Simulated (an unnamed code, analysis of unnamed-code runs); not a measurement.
# The self-interstitial B_i (6-fold void) in BP (F-43m) at charge 0, part 2 of 2

How does the lattice of BP (F-43m) respond to B_i (6-fold void) at charge 0, and which states lie at the filling edge? The model is a cell of 54 host atoms with 1 B put in.

unnamed code; plane-wave PAW DFT, PBE; relaxation and single points of a defect supercell.

So far: Starting point; Geometry, PBE.

## 3. Single point

Level of this step: plane-wave PAW DFT, PBE; single point of a neutral defect supercell on the structure relaxed with PBE; PAW set soft_1 (unnamed code).

Defect states can disperse in a cell of this size, so the energy is taken again at a 2×2×2 shifted mesh, on the relaxed structure. This run also reports how far each state near the gap is spread, and the spin density at the nuclei.

The sampling is now a 2×2×2 shifted mesh.

q0_M1.point/input.yaml

```yaml
crystal:
  checkpoint: "../q0_M1.relax_smeared.run"
  host: checkpoint
basis:
  ecutwfc: 420
  xc_grid: 2
hamiltonian:
  xc: pbe
  pseudopotentials: { kind: paw, paw: { folder: soft_1 } }
kpoints:
  mp_grid: { grid: [2, 2, 2], shift: [0.5, 0.5, 0.5] }
magnetization:
  spin_polarized: true
  initial_magnetization: 1
  spin_locking: { lock_magnetization: hard }
scf:
  occupations: { method: fermi_dirac, width: 0.01 }
  max_iter: 80
output:
  forces: true
  eigenvalues: true
  charged_corrections:
    epsilon: 9.31
    static_epsilon: 9.42
    defect_position: [0.791667, 0.125, 0.291667]
  eigenstates: { localisation: true }
  populations: true
  efg: {}
  band_densities: [{ bands: [v1, v1] }, { bands: [c1, c1] }]
  write_density: true
  write_potential: true
  volumetric_format: npy
  elf: true
checkpoint:
  read: "../q0_M1.relax_smeared.run"
  write: "../q0_M1.point.run"
  compress: false
  write_wavefunctions: false
  write_every: 100000
```

On the command line:

```sh
$ dft run input.yaml --threads 4 --pin off --max-ram 7536MiB --backend cpu --events-out ev --progress --plain --runs-dir out
```

Numbers of over 12 decimals in the logs are rounded to 6 here.

What it wrote:

```text
[...]
Warning: the atoms were moved onto the symmetric positions of the space group found under crystal.symmetry.tolerance 1.0e-5 (fractional; [...]
Warning: crystal.symmetry: narrowed to the stabiliser of the k-point mesh — unitary ops 2 → 1; [...]
Warning: checkpoint.read: the run can stay near the saved state's solution: 33 site(s) moved relative to the saved geometry (max |Δs| = 8.427e-6 fractional); [...]
crystal.checkpoint: the structure is that of <dir>, a `relax` run, at its step 8: its result, under pbe at a charge of 0 e; 55 atoms read, 0 with a starting moment; crystal.structure_sha256 for this input is
[...]
Crystal: 55 atoms, lattice volume = 635.029 Å³
Basis set: ecut = 420 eV, 12339 PW (Γ), exchange–correlation on 144×144×144 points (8 copies of the dense FFT grid, shifted against one another)
Bands: 165, of which v1, the nominal top of the filled ones, is band 110 counted from 1 (109 counted from 0)
Symmetry: 1 space group operations
k-points: 4 of 8 (time reversal used)
[...]
Starting moments: Σ|m| = 1 μB on 55 of 55 sites; this step starts from the density that it was given
[...]
iter 1 solved again at ethr=2.11e-4 eV; its pass at ethr=3.10e-3 eV (dr2=4.62e-1 eV) is discarded
[...]
SCF iter   9: F=-24785.468327 eV  HF=-24785.468327 eV  |F-HF|=3.27e-11  |Δ(HF+E_count)|=   9.61e-9  Δρ=2.17e-7 (↑1.83e-7 ↓2.17e-7)  dr2=8.59e-10  dr2_m=1.14e-10  M=1.000 μB ∫|m|=1.038 μB  ethr=4.15e-12  ⟨swp⟩=9.1  Hψ=6355  notcnv=0
SCF 1 converged in 9 iterations: F = -24785.468327 eV  dr2 = 8.59e-10
[...]
SCF converged after 9 iterations
Stability checked in part: among states of this total moment the steps that led to this state did not find it unstable. No probe was made; neither looks for a lower state of another moment (fixed_total_moment; see scf.lower_state_search)
Magnetization: 1.0000 μB (110.0000 up, 109.0000 down)
Absolute magnetization: 1.0397 μB (∫|ρ↑−ρ↓|, with the PAW one-centre terms)
[...]
Per-site moments (μB) at R_I (Å): [(0.00304383, 0.798369), (0.00324257, 0.806858), (0.00992445, 0.728051), [... 52 left out ...]
Free energy (F): -24785.468327 eV
[...]
Internal energy: -24785.467646 eV  (E = F + TS)
E sigma→0 (E₀):  -24785.467986 eV
Entropy (-TS):   -0.000681 eV (-0.012 meV/atom)
Fermi energy:    10.400779 (↑ 10.638173, ↓ 10.149211) eV
[...]
--- Forces (eV/Å), atoms counted from 1 ---
  atom   1  B     -0.07589036    -0.01118428     0.04755591
  atom   2  P     -0.22018879     0.00845412    -0.04658906
  atom   3  B     -0.32781543     0.88385587     0.34431704
  [... 16 atoms left out ...]
  atom  20  P      0.09358872    -0.57337938    -0.12792112
  [... 17 atoms left out ...]
  atom  38  P      0.03630185     0.03520266     0.51873547
  atom  39  B     -0.29439615    -0.29443246    -0.85910006
  [... 1 atom left out ...]
  atom  41  B      0.29717623     0.29673695    -0.27815622
  atom  42  P     -0.15549333    -0.15575222     0.13301713
  [... 2 atoms left out ...]
  atom  45  B      0.88578215    -0.32751096     0.34390641
  [... 4 atoms left out ...]
  atom  50  P     -0.57360900     0.09277782    -0.12819333
  [... 1 atom left out ...]
  atom  52  P     -0.15545801     0.28310073     0.08189313
  [... 2 atoms left out ...]
  atom  55  B     -0.28641506    -0.28742518     0.35038472
  max |Σ_I F_I| component: 4.92e-6 eV/Å
--- PAW observables at the nuclei: V_zz in 10²¹ V/m², potentials from the cell's mean, atoms counted from 1 ---
  [... 4 lines on atoms farther from the defect left out ...]
  atom   3  B  V_zz =    -0.286669   η = 0.6870   by run symmetry: allowed
            electrostatic potential = -325.726751 V   contact ρ = 486.395669 e/Å³   contact ρ_s (e/Å³): all electrons +0.129370, valence +0.127546
  [... 32 lines on atoms farther from the defect left out ...]
  atom  20  P  V_zz =    -4.483899   η = 0.2216   by run symmetry: allowed
[...]
atom  38  P  V_zz =    -4.392054   η = 0.3017   by run symmetry: allowed
[...]
atom  39  B  V_zz =    -0.240153   η = 0.4089   by run symmetry: allowed
[...]
atom  41  B  V_zz =    +0.035091   η = 0.4235   by run symmetry: allowed
[...]
atom  42  P  V_zz =    +0.202648   η = 0.8649   by run symmetry: allowed
[...]
atom  45  B  V_zz =    -0.285740   η = 0.6835   by run symmetry: allowed
[...]
atom  50  P  V_zz =    -4.486859   η = 0.2198   by run symmetry: allowed
[...]
atom  52  P  V_zz =    +0.584063   η = 0.6856   by run symmetry: allowed
[...]
atom  55  B  V_zz =    -1.946617   η = 0.0255   by run symmetry: allowed
[...]
--- Band table (eV; the first three rows and the last of 8) ---
[...]
[... further k-points left out ...]
--- Löwdin populations: 55 sites ---
  site symbol       q [e]    m [muB]
     0      B      3.6524     0.0076
     1      P      4.2945     0.0057
     2      B      3.5400     0.0237
  [... 16 atoms left out ...]
    19      P      4.1402     0.0348
  [... 17 atoms left out ...]
    37      P      4.1385     0.0381
    38      B      3.5433     0.0336
  [... 1 atom left out ...]
    40      B      3.6564     0.0095
    41      P      4.3082     0.0057
  [... 2 atoms left out ...]
    44      B      3.5400     0.0238
  [... 4 atoms left out ...]
    49      P      4.1401     0.0348
  [... 1 atom left out ...]
    51      P      4.2916     0.0109
  [... 2 atoms left out ...]
    54      B      3.3774     0.2630
  spilling = 0.008731 (of n_electrons = 219.000000)
--- Band densities, each state counted as filled ---
  window                                       electrons  max residual (eV)  cut levels
  bands: [v1, v1]                    1.000000 + 1.000000             3.1e-4           0
  bands: [c1, c1]                    1.000000 + 1.000000             3.1e-4           0
```

The job ended after 92 s (4 threads of Arm Neoverse V1, shared host; peak memory 2.4 GiB).

Reading the cycles: dr2 is the Hartree energy of the density residual (eV), the measure of convergence; HF is the Harris–Foulkes estimate of the energy, which meets the free energy F at convergence.

Under PBE at a 2×2×2 shifted mesh the largest force component on this structure is 0.89 eV/Å, so it isn't at rest in these settings.

States next to the filling edge at the first k-point, on the run's own zero (eigenstates.tsv). The participation number counts the atoms that a state is spread over, of 55; bands count from 0.

| spin | band | energy (eV) | occupation | participation | largest share on | share |
| --- | --- | --- | --- | --- | --- | --- |
| down | 103 | 8.100 | 1.00 | 52.6 | B41 | 0.03 |
| down | 104 | 8.111 | 1.00 | 50.3 | B25 | 0.03 |
| down | 105 | 8.283 | 1.00 | 53.4 | B39 | 0.03 |
| down | 106 | 8.935 | 1.00 | 52.2 | B55 | 0.04 |
| down | 107 | 9.032 | 1.00 | 53.4 | B41 | 0.02 |
| down | 108 | 9.468 | 1.00 | 13.7 | B55 | 0.23 |
| down | 109 | 10.208 | 0.00 | 21.0 | B55 | 0.14 |
| down | 110 | 10.728 | 0.00 | 39.9 | P50 | 0.06 |
| down | 111 | 10.769 | 0.00 | 46.7 | P38 | 0.06 |
| down | 112 | 11.106 | 0.00 | 51.5 | B31 | 0.03 |
| down | 113 | 11.245 | 0.00 | 49.8 | P8 | 0.03 |
| up | 104 | 8.094 | 1.00 | 50.3 | B25 | 0.03 |
| up | 105 | 8.267 | 1.00 | 53.3 | B41 | 0.02 |
| up | 106 | 8.891 | 1.00 | 47.2 | B55 | 0.07 |
| up | 107 | 9.016 | 1.00 | 53.2 | B41 | 0.02 |
| up | 108 | 9.351 | 1.00 | 14.5 | B55 | 0.23 |
| up | 109 | 9.963 | 1.00 | 19.7 | B55 | 0.14 |
| up | 110 | 10.676 | 0.02 | 37.4 | P50 | 0.07 |
| up | 111 | 10.739 | 0.00 | 45.7 | P38 | 0.07 |
| up | 112 | 11.083 | 0.00 | 51.6 | B31 | 0.03 |
| up | 113 | 11.224 | 0.00 | 50.1 | P8 | 0.03 |
| up | 114 | 11.225 | 0.00 | 49.5 | P8 | 0.03 |

Valence electrons by atom (Löwdin), nearest atoms first, with the excess over far atoms of the same element, which can also hold differences between inequivalent host sites (the log counts sites from 0):

| atom | distance from the centre (Å) | electrons | excess |
| --- | --- | --- | --- |
| B55 | 0.22 | 3.377 | -0.257 |
| B3 | 1.79 | 3.540 | -0.094 |
| B39 | 1.80 | 3.543 | -0.091 |
| B45 | 1.80 | 3.540 | -0.094 |
| P50 | 1.94 | 4.140 | -0.162 |
| P38 | 1.94 | 4.139 | -0.164 |
| P20 | 1.94 | 4.140 | -0.162 |
| P42 | 2.92 | 4.308 | 0.006 |

The largest moments in the atoms' spheres: B55 0.11, B27 0.03, B15 0.03, B9 0.03, P38 0.02, P20 0.02 μB.

Contact couplings A = (2/3) μ0 ge μB gN μN ρs / (2S h), for each element's most abundant magnetic isotope:

| atom | isotope | distance from the centre (Å) | contact spin density (e/Å³) | A (MHz) |
| --- | --- | --- | --- | --- |
| B55 | 11B | 0.22 | 1.61 | 342.5 |
| P38 | 31P | 1.94 | 1.11 | 297.7 |
| P20 | 31P | 1.94 | 0.929 | 249.4 |
| P50 | 31P | 1.94 | 0.928 | 249.0 |
| P32 | 31P | 3.77 | 0.407 | 109.3 |
| P26 | 31P | 3.77 | 0.379 | 101.8 |
| P14 | 31P | 3.77 | 0.378 | 101.4 |
| B27 | 11B | 3.77 | 0.261 | 55.5 |
| B15 | 11B | 3.76 | 0.261 | 55.5 |
| B9 | 11B | 3.76 | 0.216 | 45.9 |

Spin density in the ab plane at fractional z = 0.292, through the centre, with atoms of P and B within 0.45 Å of it.

Ten even steps from '0' (0.00 e/Å³) to '9' (0.11 e/Å³), each cell a mean:
```
100001000000000000011100001
100001000000000100001221122
100000000000000010000112112
000000000000000000000000000
000000000000000000000000000
200000000000000000000000012
320000000000000000000000013
110000000000000000000000001
000000000000000000000000000
000000000000000000000000000
000000000000000010000000000
000000000000000011000000000
000000000000000000000000000
000000000000000000000000000
000000000121000000000000011
200000000132000111111110013
320000000133100221000121002
110000000011100110000012100
000000000000000110012100110
000000000000001220036620022
100000000000000120037972002
100000000000000011014884100
100000000000000001000343100
100000000000000000100000000
```
Columns run along a (9.6 Å), rows up along b (9.6 Å). Atoms in or near the plane, at fractional coordinates: P at (0.25, 0.25), B at (0.99, 0.00), P at (0.25, 0.58), B at (0.00, 0.33), P at (0.26, 0.92), B at (0.00, 0.66), P at (0.58, 0.26), B at (0.33, 0.00), P at (0.58, 0.59), B at (0.33, 0.33), P at (0.58, 0.92), B at (0.33, 0.67), P at (0.92, 0.26), B at (0.67, 0.00) and more.

Valence density in the ab plane at fractional z = 0.292, through the centre, with atoms of P and B within 0.45 Å of it. It is the smooth field of the valence electrons, not physical close to the nuclei.

Ten even steps from '0' (0.08 e/Å³) to '9' (0.86 e/Å³), each cell a mean:
```
776777899879997777778998898
644687589755897577545797588
522257557532367457422367557
520025898520125898410025888
520002599620002699520002599
631001369741001379731001368
863212358864212368863212358
787654578787655678777654578
879997899878997799878997899
756897589755797589755797589
532367457532367567532367457
520125898520024787410025798
620002699520001477410002599
731001379731001256531001369
864212368863211357753212358
787655678777554567776555568
778997899878997798878887899
655797489755797589877897589
522367457522367568877788567
520025898520025898778878898
520002599520002589877677898
631001369731001368877778788
753111358863211257777787777
776444578777644457778877888
```
Columns run along a (9.6 Å), rows up along b (9.6 Å). Atoms in or near the plane, at fractional coordinates: P at (0.25, 0.25), B at (0.99, 0.00), P at (0.25, 0.58), B at (0.00, 0.33), P at (0.26, 0.92), B at (0.00, 0.66), P at (0.58, 0.26), B at (0.33, 0.00), P at (0.58, 0.59), B at (0.33, 0.33), P at (0.58, 0.92), B at (0.33, 0.67), P at (0.92, 0.26), B at (0.67, 0.00) and more.

Electrostatic potential energy in the ab plane at fractional z = 0.292, through the centre, with atoms of P and B within 0.45 Å of it. With pseudopotentials it is smooth inside the atoms' cores, unlike the true potential.

Ten even steps from '0' (-38 eV) to '9' (12 eV), each cell a mean:
```
457863367436753478646753467
888850015878840026888850026
899972003799962004899972003
799997323799996314799996313
899999877899999867899999866
899999987799999987799999987
369999973368999973368999974
127887874127877874126887874
436752366436752366436752367
878840016878840016878840016
899972003799972003899972003
799996313799997424799996313
899999867899999877899999867
789999987799999988899999987
368999973369999985479999974
126877874137877884137887874
546752366447752366435753367
888840016888840026767850015
799972003799962004777772003
799996323799997324763366424
899999877899999877862026777
899999987799999987775215876
379999973369999984257656763
148988874127888885226877873
```
Columns run along a (9.6 Å; values clipped at the 3rd and 97th percentile), rows up along b (9.6 Å). Atoms in or near the plane, at fractional coordinates: P at (0.25, 0.25), B at (0.99, 0.00), P at (0.25, 0.58), B at (0.00, 0.33), P at (0.26, 0.92), B at (0.00, 0.66), P at (0.58, 0.26), B at (0.33, 0.00), P at (0.58, 0.59), B at (0.33, 0.33), P at (0.58, 0.92), B at (0.33, 0.67), P at (0.92, 0.26), B at (0.67, 0.00) and more.

From the caveats of place-levels on the PBE run of this state at a 2×2×2 shifted mesh, each cut to its opening words:

- charge 0 (1 μB): its alignment with the host at atomic sites is doubtful: the mean over the far sites moves by -0.0529 eV from their farther parts to their nearer, more than [...]
- charge 0 (1 μB): its moments are held at its close (magnetization.spin_locking), by a field of 0.215 eV a Bohr magneton, and its energy and levels are of the state that this [...]

## 4. Summary of results

| Quantity | Value |
| --- | --- |
| charge | 0 |
| total moment | 1.00 μB, locked in the input |
| energy gained in the first finished relaxation of this state as set up | 1.90 eV, from the start as set up |
| largest displacement from the places given at the start | 0.22 Å |
| neighbours of B55 | B 1.76, B 1.77, B 1.77, P 1.99, P 1.99, P 1.99 Å |
| states at the filling edge | highest filled above lowest empty |

**Reading.** At charge 0 the cell relaxes by 1.90 eV from its start (a figure that depends in part on that start) in its first finished relaxation; after the last one (PBE) atoms stand up to 0.22 Å from the places given at the start. place-levels (PBE) holds charge 0 at 1 μB, and puts (+1/0) at 0.64 eV above the valence top, with a gap of 1.25 eV. The energy fell by 1.899 eV from the randomly displaced start; against the sites as typed, B55 ends farthest off, by 0.22 Å, once the mean shift is taken out. Under PBE at a 2×2×2 shifted mesh, the highest filled level lies above the lowest empty one, over k-points or spin channels, under a smearing of 0.01 eV. Limits: PBE makes the gap too small and tends to spread out bound carriers; force components of up to 0.89 eV/Å remain in a run at the final settings.

[Logs are printed without paths, hosts, clocks, repeated set-up lines and the standing remarks that a program may print on its own settings, such as how far it seeks lower states.]

[Hosts, paths, dates, database ids (printed as entryN), source tags and the programs' standing remarks are cut or masked in the printed files.]

[A defect's name tells the site on which it was built; relaxed atoms can leave that site.]

[For some hosts the program warned that the k-mesh of the response run may be too coarse for force constants and the static dielectric constant; such warnings are not shown here.]
